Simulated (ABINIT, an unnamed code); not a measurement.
# A GW chain in ABINIT: MgS (F-43m), part 2 of 3

How does a plane-wave GW calculation on MgS (F-43m) run from the first input to the gap?

ABINIT 10.8.3.22 (patched build); LDA and many-body steps on it, plane waves. Known limits of the many-body steps: not at the basis limit; coarse k mesh.

So far. Step 2 (Ground state): The gap is direct, at Γ.

## (3) Bands along the symmetry lines

Level of this step: DFT, LDA, plane waves, norm-conserving pseudopotentials (ABINIT).

Levels along a band path, at the cheap level, show where the edges lie and whether the meshes to come will hold them.

File run.abi:

```
acell 3*1.0 Angstrom
rprim 
  -0.000000000000 2.833120046800 2.833120046800
  2.833120046800 -0.000000000000 2.833120046800
  2.833120046800 2.833120046800 -0.000000000000
ntypat 2
znucl 12 16
natom 2
typat 1 2
xred 
  0.000000000000 0.000000000000 0.000000000000
  0.750000000000 0.750000000000 0.750000000000
pp_dirpath "pseudos"
pseudos "Mg.upf, S.upf"
ecut 38
iscf -2
irdden 1
kptopt 0
nkpt 50
kpt 
  0.00000000 0.00000000 0.00000000
  -0.06250000 -0.06250000 0.00000000
  -0.12500000 -0.12500000 0.00000000
  -0.18750000 -0.18750000 0.00000000
  -0.25000000 -0.25000000 0.00000000
  -0.31250000 -0.31250000 0.00000000
  -0.37500000 -0.37500000 0.00000000
  -0.43750000 -0.43750000 0.00000000
  -0.50000000 -0.50000000 0.00000000
  -0.48437500 -0.48437500 0.03125000
  -0.46875000 -0.46875000 0.06250000
  -0.45312500 -0.45312500 0.09375000
  -0.43750000 -0.43750000 0.12500000
  -0.42187500 -0.42187500 0.15625000
  -0.40625000 -0.40625000 0.18750000
  -0.39062500 -0.39062500 0.21875000
  -0.37500000 -0.37500000 0.25000000
  -0.37500000 0.00000000 0.37500000
  -0.32812500 0.00000000 0.32812500
  -0.28125000 0.00000000 0.28125000
  -0.23437500 0.00000000 0.23437500
  -0.18750000 0.00000000 0.18750000
  -0.14062500 0.00000000 0.14062500
  -0.09375000 0.00000000 0.09375000
  -0.04687500 0.00000000 0.04687500
  0.00000000 0.00000000 0.00000000
  0.00000000 0.00000000 0.06250000
  0.00000000 0.00000000 0.12500000
  0.00000000 0.00000000 0.18750000
  0.00000000 0.00000000 0.25000000
  0.00000000 0.00000000 0.31250000
  0.00000000 0.00000000 0.37500000
  0.00000000 0.00000000 0.43750000
  0.00000000 0.00000000 0.50000000
  -0.06250000 -0.03125000 0.46875000
  -0.12500000 -0.06250000 0.43750000
  -0.18750000 -0.09375000 0.40625000
  -0.25000000 -0.12500000 0.37500000
  -0.31250000 -0.15625000 0.34375000
  -0.37500000 -0.18750000 0.31250000
  -0.43750000 -0.21875000 0.28125000
  -0.50000000 -0.25000000 0.25000000
  -0.50000000 -0.28125000 0.21875000
  -0.50000000 -0.31250000 0.18750000
  -0.50000000 -0.34375000 0.15625000
  -0.50000000 -0.37500000 0.12500000
  -0.50000000 -0.40625000 0.09375000
  -0.50000000 -0.43750000 0.06250000
  -0.50000000 -0.46875000 0.03125000
  -0.50000000 -0.50000000 0.00000000
istwfk *1
nband 15
nbdbuf 2
tolwfr 1e-08
nstep 40
prtwf 0
prtvol 0
indata_prefix "in"
outdata_prefix "out"
tmpdata_prefix "tmp"
```

Run with:

```
abinit run.abi > log
```

Numbers of over 12 decimals in the logs are rounded to 6 here.

The log of the run:

```text
.Version 10.8.3.22 of ABINIT. v10.8.2 released Aug 2026.

 Symmetries : space group F-4 3 m (#216); Bravais cF (face-center cubic)
[... echo of the input left out ...]
== DATASET  1 ==================================================================
-   mpi_nproc: 1, omp_nthreads: -1 (-1 if OMP is not activated)

--- !DatasetInfo
iteration_state: {dtset: 1, }
dimensions: {natom: 2, nkpt: 50, mband: 15, nsppol: 1, nspinor: 1, nspden: 1, mpw: 3479, }
cutoff_energies: {ecut:  38.0, pawecutdg:  -1.0, }
electrons: {nelect:   1.60000000E+01, charge:   0.00000000E+00, occopt:   1.00000000E+00, tsmear:   1.00000000E-02, }

 Real(R)+Recip(G) space primitive vectors, cartesian coordinates (Bohr,Bohr^-1):
 R(1)=  0.0000000  5.3538210  5.3538210  G(1)= -0.0933912  0.0933912  0.0933912
 R(2)=  5.3538210  0.0000000  5.3538210  G(2)=  0.0933912 -0.0933912  0.0933912
 R(3)=  5.3538210  5.3538210  0.0000000  G(3)=  0.0933912  0.0933912 -0.0933912
 Unit cell volume ucvol=  3.0691741E+02 bohr^3
 Angles (23,13,12)=  6.00000000E+01  6.00000000E+01  6.00000000E+01 degrees

 getcut: wavevector=  0.0000  0.0000  0.0000  ngfft=  45  45  45
         ecut(hartree)=     38.000   => boxcut(ratio)=   2.09419

--- Pseudopotential description ------------------------------------------------
- Mg Generated using ONCVPSP code by D. R. Hamann
- 12.00000  10.00000  180309                  znucl, zion, pspdat
12 -1012 1 -1 1510                            pspcod,pspxc,lmax,lloc,mmax
     nproj     2     2     0
  pspatm : epsatm=    9.23542517
         --- l  ekb(1:nproj) -->
             0    2.239033   -0.828749
             1   -6.545315   -2.523783
 pspatm: atomic psp has been read  and splines computed

- S Generated using ONCVPSP code by D. R. Hamann
- 16.00000   6.00000  180309                  znucl, zion, pspdat
12 -1012 2 -1 1132                            pspcod,pspxc,lmax,lloc,mmax
     nproj     2     2     2
  pspatm : epsatm=    8.64647033
         --- l  ekb(1:nproj) -->
             0    6.829465    0.577472
[...]
pspatm: atomic psp has been read  and splines computed

--------------------------------------------------------------------------------

================================================================================
 prteigrs : about to open file out_EIG
 Non-SCF case, kpt    1 (  0.00000  0.00000  0.00000), residuals and eigenvalues=
  1.64E-09  1.40E-09  2.46E-09  3.05E-09  3.37E-09  1.40E-09  5.36E-09  9.61E-09
  3.02E-09  4.92E-09  4.06E-09  2.36E-09  6.35E-09  3.45E-09  3.82E-04
 -2.6399E+00 -1.4428E+00 -1.4428E+00 -1.4428E+00 -3.6548E-01  4.7946E-02
  4.7946E-02  4.7946E-02  1.6427E-01  3.3226E-01  3.3226E-01  3.3226E-01
[...]
Non-SCF case, kpt    2 ( -0.06250 -0.06250  0.00000), residuals and eigenvalues=
  1.96E-09  1.64E-09  7.52E-09  1.17E-09  8.09E-09  4.84E-09  2.46E-09  6.42E-09
[...]
2.52E-09  7.07E-09  1.21E-09  2.32E-09  9.66E-09  1.82E-09  1.32E-09  3.39E-09
  4.34E-09  4.09E-09  2.45E-09  3.46E-09  4.53E-09  7.14E-09  3.20E-06
[...]
Non-SCF case, kpt   49 ( -0.50000 -0.46875  0.03125), residuals and eigenvalues=
[...]
Non-SCF case, kpt   50 ( -0.50000 -0.50000  0.00000), residuals and eigenvalues=
[...]
-2.6399E+00 -1.4429E+00 -1.4429E+00 -1.4429E+00 -3.3149E-01 -5.7902E-02
  9.1987E-03  9.1987E-03  1.8259E-01  2.4722E-01  4.4677E-01  4.8902E-01
[...]
--- !ResultsGS
iteration_state: {dtset: 1, }
comment   : Summary of ground state results
lattice_vectors:
- [ -0.0000000,   5.3538210,   5.3538210, ]
- [  5.3538210,  -0.0000000,   5.3538210, ]
- [  5.3538210,   5.3538210,  -0.0000000, ]
lattice_lengths: [   7.57145,    7.57145,    7.57145, ]
lattice_angles: [ 60.000,  60.000,  60.000, ] # degrees, (23, 13, 12)
lattice_volume:   3.0691741E+02
convergence: {deltae:  0.000E+00, res2:  0.000E+00, residm:  9.958E-09, diffor:  0.000E+00, }
etotal    :  -7.04424716E+01
entropy   :   0.00000000E+00
fermie    :   4.79460379E-02
cartesian_stress_tensor: null
pressure_GPa: null
xred      :
- [  0.0000E+00,   0.0000E+00,   0.0000E+00, Mg]
- [  7.5000E-01,   7.5000E-01,   7.5000E-01,  S]
cartesian_forces: null
force_length_stats: {min: null, max: null, mean: null, }

 Integrated electronic density in atomic spheres:
 ------------------------------------------------
 Atom  Sphere_radius  Integrated_density
[...]
================================================================================

 ----iterations are completed or convergence reached----

 Mean square residual over all n,k,spin=   46.979E-10; max=  99.583E-10
 reduced coordinates (array xred) for    2 atoms
       0.000000000000      0.000000000000      0.000000000000
       0.750000000000      0.750000000000      0.750000000000

 cartesian coordinates (angstrom) at end:
    1      0.000000     0.000000     0.000000
    2      4.249680     4.249680     4.249680
 length scales=  1.889726125908  1.889726125908  1.889726125908 bohr
              =  1.000000000000  1.000000000000  1.000000000000 angstroms
 prteigrs : about to open file out_EIG
 Eigenvalues (hartree) for nkpt=  50  k points:
 kpt#   1, nband= 15, wtk=  1.00000, kpt=  0.0000  0.0000  0.0000 (reduced coord)
[...]
kpt#   2, nband= 15, wtk=  1.00000, kpt= -0.0625 -0.0625  0.0000 (reduced coord)
[...]
kpt#   3, nband= 15, wtk=  1.00000, kpt= -0.1250 -0.1250  0.0000 (reduced coord)
[...]
kpt#  49, nband= 15, wtk=  1.00000, kpt= -0.5000 -0.4687  0.0313 (reduced coord)
  -2.63991   -1.44293   -1.44288   -1.44288   -0.33148   -0.05747    0.00830    0.00871
   0.18435    0.24899    0.44378    0.48010    0.48938    0.54908    0.55543
 kpt#  50, nband= 15, wtk=  1.00000, kpt= -0.5000 -0.5000  0.0000 (reduced coord)
  -2.63991   -1.44292   -1.44287   -1.44287   -0.33149   -0.05790    0.00920    0.00920
   0.18259    0.24722    0.44677    0.48902    0.48902    0.54998    0.55297

== END DATASET(S) ==============================================================
================================================================================

 -outvars: echo values of variables after computation  --------
            nband          15
             nkpt          50
          spgroup         216
 [... the other variables as echoed above ...]

 Calculation completed.
```

This step gave:

- gap: 3.165 eV
- k of the valence top: 0, 0, 0
- k of the conduction bottom: 0, 0, 0
- least direct gap: 3.165 eV

The gap is 3.165 eV, as in the run before at this level.

The electronic bands at the labelled points (eV, zero at the top of the highest filled band; v1 is the highest filled band, c1 the lowest empty one):

| point | v4 | v3 | v2 | v1 | c1 | c2 | c3 | c4 |
| --- | --- | --- | --- | --- | --- | --- | --- | --- |
| Γ | -11.25 | 0.00 | 0.00 | 0.00 | 3.17 | 7.74 | 7.74 | 7.74 |
| halfway | -10.82 | -1.80 | -0.58 | -0.58 | 4.93 | 6.29 | 8.20 | 9.26 |
| X | -10.33 | -2.88 | -1.05 | -1.05 | 3.66 | 5.42 | 10.85 | 12.00 |
| halfway | -10.32 | -2.79 | -1.37 | -1.00 | 3.99 | 5.81 | 10.31 | 11.13 |
| U | -10.34 | -2.55 | -1.92 | -0.83 | 4.62 | 6.77 | 9.33 | 9.96 |
| jump to K | -10.34 | -2.55 | -1.92 | -0.83 | 4.62 | 6.77 | 9.33 | 9.96 |
| halfway | -10.79 | -2.08 | -0.88 | -0.16 | 5.58 | 7.05 | 7.54 | 8.36 |
| Γ | -11.25 | 0.00 | 0.00 | 0.00 | 3.17 | 7.74 | 7.74 | 7.74 |
| halfway | -10.93 | -1.91 | -0.18 | -0.18 | 4.71 | 7.56 | 7.96 | 7.96 |
| L | -10.55 | -3.20 | -0.33 | -0.33 | 4.85 | 7.45 | 7.45 | 8.36 |
| halfway | -10.44 | -2.85 | -1.33 | -0.66 | 5.85 | 6.26 | 8.51 | 8.67 |
| W | -10.32 | -2.36 | -1.88 | -1.36 | 5.35 | 7.70 | 7.98 | 8.30 |
| halfway | -10.32 | -2.70 | -1.39 | -1.22 | 4.35 | 6.14 | 9.79 | 9.94 |
| X | -10.33 | -2.88 | -1.05 | -1.05 | 3.66 | 5.42 | 10.85 | 12.00 |

The electronic bands as a text plot (rows in eV, shown from -8.0 to 8.6 only):

```
    8.3 |  +++++           ++++++++++      ++  +++++ +++++++
    7.6 |++                   +++++++++++++++++++++++    +++
    6.9 |  +++            +++++++++               +++  ++   +
    6.2 |     ++++      ++    ++                     ++      +
    5.5 |         ++++++    ++  +                   ++++++++  +++
    4.8 |    +++++        ++     ++         ++++++++        +
    4.1 |  ++     +    +++         ++    +++                 +++
    3.4 |++        ++++              ++++                       +
    2.7 |
    2.1 |
    1.4 |
    0.7 |
    0.0 |****                 **********************
   -0.7 |  *******************  *****    **       *******
   -1.4 |    *        ***   **** **        *          ** ********
   -2.1 |     ****       ***  ***           ***         ****
   -2.8 |         ************                 **   *****   *****
   -3.5 |                                        ***
   -4.2 |
   -4.9 |
   -5.6 |
   -6.3 |
   -7.0 |
   -7.7 |
         Γ           X  U|K            Γ         L        W     X
```

## (4) Empty states on the mesh, 4×4×4 mesh, 89 bands

The sums over transitions need many empty states on a uniform mesh; this step solves for them.

File run.abi:

```
acell 3*1.0 Angstrom
rprim 
  -0.000000000000 2.833120046800 2.833120046800
  2.833120046800 -0.000000000000 2.833120046800
  2.833120046800 2.833120046800 -0.000000000000
ntypat 2
znucl 12 16
natom 2
typat 1 2
xred 
  0.000000000000 0.000000000000 0.000000000000
  0.750000000000 0.750000000000 0.750000000000
pp_dirpath "pseudos"
pseudos "Mg.upf, S.upf"
ecut 38
ngkpt 4 4 4
nshiftk 1
shiftk 0 0 0
kptopt 1
chksymbreak 0
iscf -2
irdden 1
istwfk *1
nband 89
nbdbuf 8
tolwfr 1e-09
nstep 60
prtvol 0
indata_prefix "in"
outdata_prefix "out"
tmpdata_prefix "tmp"
```

Run with:

```
abinit run.abi > log
```

The log of the run:

```text
.Version 10.8.3.22 of ABINIT. v10.8.2 released Aug 2026.

 Symmetries : space group F-4 3 m (#216); Bravais cF (face-center cubic)
[... echo of the input left out ...]
== DATASET  1 ==================================================================
-   mpi_nproc: 1, omp_nthreads: -1 (-1 if OMP is not activated)

--- !DatasetInfo
iteration_state: {dtset: 1, }
dimensions: {natom: 2, nkpt: 8, mband: 89, nsppol: 1, nspinor: 1, nspden: 1, mpw: 3479, }
cutoff_energies: {ecut:  38.0, pawecutdg:  -1.0, }
electrons: {nelect:   1.60000000E+01, charge:   0.00000000E+00, occopt:   1.00000000E+00, tsmear:   1.00000000E-02, }

 Real(R)+Recip(G) space primitive vectors, cartesian coordinates (Bohr,Bohr^-1):
 R(1)=  0.0000000  5.3538210  5.3538210  G(1)= -0.0933912  0.0933912  0.0933912
 R(2)=  5.3538210  0.0000000  5.3538210  G(2)=  0.0933912 -0.0933912  0.0933912
 R(3)=  5.3538210  5.3538210  0.0000000  G(3)=  0.0933912  0.0933912 -0.0933912
 Unit cell volume ucvol=  3.0691741E+02 bohr^3
 Angles (23,13,12)=  6.00000000E+01  6.00000000E+01  6.00000000E+01 degrees

 getcut: wavevector=  0.0000  0.0000  0.0000  ngfft=  45  45  45
         ecut(hartree)=     38.000   => boxcut(ratio)=   2.09419

--- Pseudopotential description ------------------------------------------------
- Mg Generated using ONCVPSP code by D. R. Hamann
- 12.00000  10.00000  180309                  znucl, zion, pspdat
12 -1012 1 -1 1510                            pspcod,pspxc,lmax,lloc,mmax
     nproj     2     2     0
  pspatm : epsatm=    9.23542517
         --- l  ekb(1:nproj) -->
             0    2.239033   -0.828749
             1   -6.545315   -2.523783
 pspatm: atomic psp has been read  and splines computed

- S Generated using ONCVPSP code by D. R. Hamann
- 16.00000   6.00000  180309                  znucl, zion, pspdat
12 -1012 2 -1 1132                            pspcod,pspxc,lmax,lloc,mmax
     nproj     2     2     2
  pspatm : epsatm=    8.64647033
         --- l  ekb(1:nproj) -->
             0    6.829465    0.577472
[...]
pspatm: atomic psp has been read  and splines computed

--------------------------------------------------------------------------------

================================================================================
 prteigrs : about to open file out_EIG
 Non-SCF case, kpt    1 (  0.00000  0.00000  0.00000), residuals and eigenvalues=
  3.67E-10  1.87E-10  2.85E-10  7.23E-10  5.87E-10  2.98E-10  4.20E-10  8.63E-10
  1.86E-10  4.01E-11  3.80E-10  8.50E-10  1.51E-10  6.14E-10  2.41E-10  7.84E-11
  1.20E-10  4.12E-10  3.79E-10  6.38E-11  1.82E-10  3.36E-10  4.74E-11  3.73E-10
[...]
5.09E-04
 -2.6399E+00 -1.4428E+00 -1.4428E+00 -1.4428E+00 -3.6548E-01  4.7946E-02
  4.7946E-02  4.7946E-02  1.6427E-01  3.3226E-01  3.3226E-01  3.3226E-01
  4.4110E-01  4.4110E-01  5.3836E-01  5.5032E-01  5.5032E-01  5.5032E-01
[...]
2.5996E+00  2.6436E+00  2.6816E+00  2.6816E+00  2.6816E+00  2.8171E+00
  2.8171E+00  2.8171E+00  2.9438E+00  2.9438E+00  2.9438E+00  2.9941E+00
  2.9941E+00  3.0162E+00  3.0162E+00  3.0162E+00  3.0998E+00
 prteigrs : prtvol=0 or 1, do not print more k-points.

--- !ResultsGS
iteration_state: {dtset: 1, }
comment   : Summary of ground state results
lattice_vectors:
- [ -0.0000000,   5.3538210,   5.3538210, ]
- [  5.3538210,  -0.0000000,   5.3538210, ]
- [  5.3538210,   5.3538210,  -0.0000000, ]
lattice_lengths: [   7.57145,    7.57145,    7.57145, ]
lattice_angles: [ 60.000,  60.000,  60.000, ] # degrees, (23, 13, 12)
lattice_volume:   3.0691741E+02
convergence: {deltae:  0.000E+00, res2:  0.000E+00, residm:  9.747E-10, diffor:  0.000E+00, }
etotal    :  -7.04424716E+01
entropy   :   0.00000000E+00
fermie    :   4.79460379E-02
cartesian_stress_tensor: null
pressure_GPa: null
xred      :
- [  0.0000E+00,   0.0000E+00,   0.0000E+00, Mg]
- [  7.5000E-01,   7.5000E-01,   7.5000E-01,  S]
cartesian_forces: null
force_length_stats: {min: null, max: null, mean: null, }

 Integrated electronic density in atomic spheres:
 ------------------------------------------------
 Atom  Sphere_radius  Integrated_density
[...]
================================================================================

 ----iterations are completed or convergence reached----

 Mean square residual over all n,k,spin=   38.781E-11; max=  97.470E-11
 reduced coordinates (array xred) for    2 atoms
       0.000000000000      0.000000000000      0.000000000000
       0.750000000000      0.750000000000      0.750000000000

 cartesian coordinates (angstrom) at end:
    1      0.000000     0.000000     0.000000
    2      4.249680     4.249680     4.249680
 length scales=  1.889726125908  1.889726125908  1.889726125908 bohr
              =  1.000000000000  1.000000000000  1.000000000000 angstroms
 prteigrs : about to open file out_EIG
 Eigenvalues (hartree) for nkpt=   8  k points:
 kpt#   1, nband= 89, wtk=  0.01563, kpt=  0.0000  0.0000  0.0000 (reduced coord)
[...]
2.59960    2.64356    2.68157    2.68157    2.68157    2.81708    2.81708    2.81708
   2.94385    2.94385    2.94385    2.99406    2.99406    3.01621    3.01621    3.01621
   3.09984
 prteigrs : prtvol=0 or 1, do not print more k-points.

== END DATASET(S) ==============================================================
================================================================================

 -outvars: echo values of variables after computation  --------
            nband          89
             nkpt           8
          spgroup         216
 [... the other variables as echoed above ...]

 Calculation completed.
```

Numbers from this step:

| Property | Result |
| --- | --- |
| gap | 3.165 eV |
| k of the valence top | 0, 0, 0 |
| k of the conduction bottom | 0, 0, 0 |
| least direct gap | 3.165 eV |
| k points computed | 8 |
| lowest point of the top converged band, above the valence top | 71.2669 eV |

On this mesh the gap is 3.165 eV.

## (5) Screening, 4×4×4 mesh, 81 bands, screening to 176.9 eV

The RPA dielectric matrix is built and inverted for each q.

This step: RPA screening on LDA, plane waves, norm-conserving pseudopotentials.

Edit run.abi of step 4 so:

```diff
@@ -20,10 +20,11 @@
 chksymbreak 0
-iscf -2
-irdden 1
 istwfk *1
-nband 89
-nbdbuf 8
-tolwfr 1e-09
-nstep 60
-prtvol 0
+occopt 1
+irdwfk 1
+optdriver 3
+nband 81
+ecuteps 6.5
+inclvkb 2
+awtr 1
+symchi 1
 indata_prefix "in"
```

Run with:

```
abinit run.abi > log
```

The log of the run:

```text
.Version 10.8.3.22 of ABINIT. v10.8.2 released Aug 2026.

 Symmetries : space group F-4 3 m (#216); Bravais cF (face-center cubic)
[... echo of the input left out ...]
== DATASET  1 ==================================================================
-   mpi_nproc: 1, omp_nthreads: -1 (-1 if OMP is not activated)

--- !DatasetInfo
iteration_state: {dtset: 1, }
dimensions: {natom: 2, nkpt: 8, mband: 81, nsppol: 1, nspinor: 1, nspden: 1, mpw: 3479, }
cutoff_energies: {ecut:  38.0, pawecutdg:  -1.0, }
electrons: {nelect:   1.60000000E+01, charge:   0.00000000E+00, occopt:   1.00000000E+00, tsmear:   1.00000000E-02, }

 SCREENING: Calculation of the susceptibility and dielectric matrices

 Based on a program developped by R.W. Godby, V. Olevano, G. Onida, and L. Reining.
 Incorporated in ABINIT by V. Olevano, G.-M. Rignanese, and M. Torrent.
.Using double precision arithmetic ; gwpc =  8

[... cell and pseudopotentials left out ...]
--------------------------------------------------------------------------------

 ==== K-mesh for the wavefunctions ====
 Number of points in the irreducible wedge :     8
[... list of points left out ...]
 Together with 24 symmetry operations and time-reversal symmetry
 yields    64 points in the full Brillouin Zone.

 ==== Q-mesh for the screening function ====
 Number of points in the irreducible wedge :     8
[... list of points left out ...]
 Together with 24 symmetry operations and time-reversal symmetry
 yields    64 points in the full Brillouin Zone.

 setmesh: FFT mesh size selected  =    30x   30x   30
          total number of points  =        27000

 vcoul_init : cutoff-mode = AUXILIARY_FUNCTION
 q-points for optical limit:   1
     1)      0.000010    0.000020    0.000030

- screening: taking advantage of time-reversal symmetry
- Maximum band index for partially occupied states nbvw = 8
- Remaining bands to be divided among processors   nbcw = 73
- Number of bands treated by each node ~73

 Number of electrons calculated from density =   16.0000; Expected =   16.0000
 average of density, n =  0.052131
 r_s =    1.6606
 omega_plasma =   22.0244 [eV]

 calculating chi0 at frequencies [eV] :
  1    0.000000E+00    0.000000E+00
  2    0.000000E+00    2.202444E+01

--------------------------------------------------------------------------------
  q-point number  1        q = ( 0.000000, 0.000000, 0.000000) [r.l.u.]
--------------------------------------------------------------------------------
[... chi0 elements left out ...]
 For q-point:  0.000010 0.000020 0.000030
  dielectric constant =   4.3802
  dielectric constant without local fields =   5.1541

  Average fulfillment of the sum rule on Im[epsilon] for q-point    1 :     57.21  [%]
[... wings left out ...]
  q-point number  2        q = ( 0.250000, 0.000000, 0.000000) [r.l.u.]
--------------------------------------------------------------------------------
[... chi0 elements left out ...]
  Average fulfillment of the sum rule on Im[epsilon] for q-point    2 :     65.40  [%]

 [... 6 further q-points ...]
```

Numbers from this step:

```
ε∞ with local fields, on this mesh, along the program's q direction : 4.380
the same without local fields                                       : 5.154
plasma frequency                                                    : 22.02 eV
plane waves in the screening matrix                                 : 259
```

Local fields lower ε∞ by 15 %. On a Γ-centred mesh this coarse the value itself is usually too large, while a short band sum pulls it down.

[end of part 2 of 3]

[Paths, hosts, dates, memory and timing lines, banners, echoed tables and standing remarks are left out of the program output.]

[Logs are printed without paths, hosts, clocks, repeated set-up lines and the standing remarks that a program may print on its own settings, such as how far it seeks lower states.]

[Runs of the session that timed out or met a known fault of the program may be left out.]

[Hosts, paths, dates, database ids (printed as entryN), source tags and the programs' standing remarks are cut or masked in the printed files.]

[G0W0 gaps are taken among the corrected bands and points alone; a level outside them can change the order at an edge.]

[Where the unnamed code stands beside ABINIT at settings called matched, ABINIT's density can come from a denser mesh and the files from another edition; pairs whose starting gaps differed by over 0.03 eV were left out, so agreement reads better than it is.]
